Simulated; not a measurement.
An input for the program (SbSI (Pnma)):

```yaml
crystal:
  lattice:
    - [8.49, 0.0, 0.0]
    - [0.0, 4.16, 0.0]
    - [0.0, 0.0, 10.1]
  atoms:
    - { symbol: Sb, position: [0.1164504664, 0.25, 0.8747998122] }
    - { symbol: Sb, position: [0.8835495336, 0.75, 0.1252001878] }
    - { symbol: Sb, position: [0.6164504664, 0.25, 0.6252001878] }
    - { symbol: Sb, position: [0.3835495336, 0.75, 0.3747998122] }
    - { symbol: S, position: [0.8426985438, 0.25, 0.9594393797] }
    - { symbol: S, position: [0.1573014562, 0.75, 0.0405606203] }
    - { symbol: S, position: [0.3426985438, 0.25, 0.5405606203] }
    - { symbol: S, position: [0.6573014562, 0.75, 0.4594393797] }
    - { symbol: I, position: [0.5156151656, 0.25, 0.1753025536] }
    - { symbol: I, position: [0.4843848344, 0.75, 0.8246974464] }
    - { symbol: I, position: [0.0156151656, 0.25, 0.3246974464] }
    - { symbol: I, position: [0.9843848344, 0.75, 0.6753025536] }
kpoints:
  mp_grid: { grid: [4, 6, 2] }
  band_path:
    path:
      - [0.0, 0.0, 0.0]
      - [0.5, 0.0, 0.0]
      - [0.5, 0.5, 0.0]
      - [0.0, 0.5, 0.0]
      - [0.0, 0.0, 0.5]
      - [0.5, 0.0, 0.5]
      - [0.5, 0.5, 0.5]
      - [0.0, 0.5, 0.5]
      - [0.35, 0.0, 0.5]
      - [0.0, 0.0, 0.4]
    npoints: 1
hamiltonian:
  xc: lda
scf:
  occupations: { method: fixed }
  n_extra_bands: 16
magnetization:
  noncollinear: true
  spin_orbit: true
output:
  eigenvalues: true
```

The database entry behind the starting cell differs from later determinations by our own check (chain axis about 1.5 % long), so it need not match the best structure at ambient conditions.

```sh
dft run input.yaml --threads 3 --pin off --max-ram 92160MiB --backend cuda --events-out ev --progress --plain --runs-dir out --devices 1 --max-vram 13GiB
```

**Question.** Estimate wall time and host memory on 1 × NVIDIA H100 80GB HBM3 (shared by 6 runs) with 3 threads of AMD EPYC 7R13 (Zen 3), shared host.

It took 15 s; on shared hardware allow 7.6 s to 31 s. Peak host memory was 1.5 GiB. The sizes that set the cost: 6941 plane waves a state, 24 irreducible k points and 9 SCF cycles.

[Paths, hosts, dates, memory and timing lines, banners, echoed tables and standing remarks are left out of the program output.]

[Logs are printed without paths, hosts, clocks, repeated set-up lines and the standing remarks that a program may print on its own settings, such as how far it seeks lower states.]

[Runs of the session that timed out or met a known fault of the program may be left out.]

[Cells called generated may have been cut or substituted from an entry of the Crystallography Open Database or the Materials Project.]

[Hosts, paths, dates, database ids (printed as entryN), source tags and the programs' standing remarks are cut or masked in the printed files.]
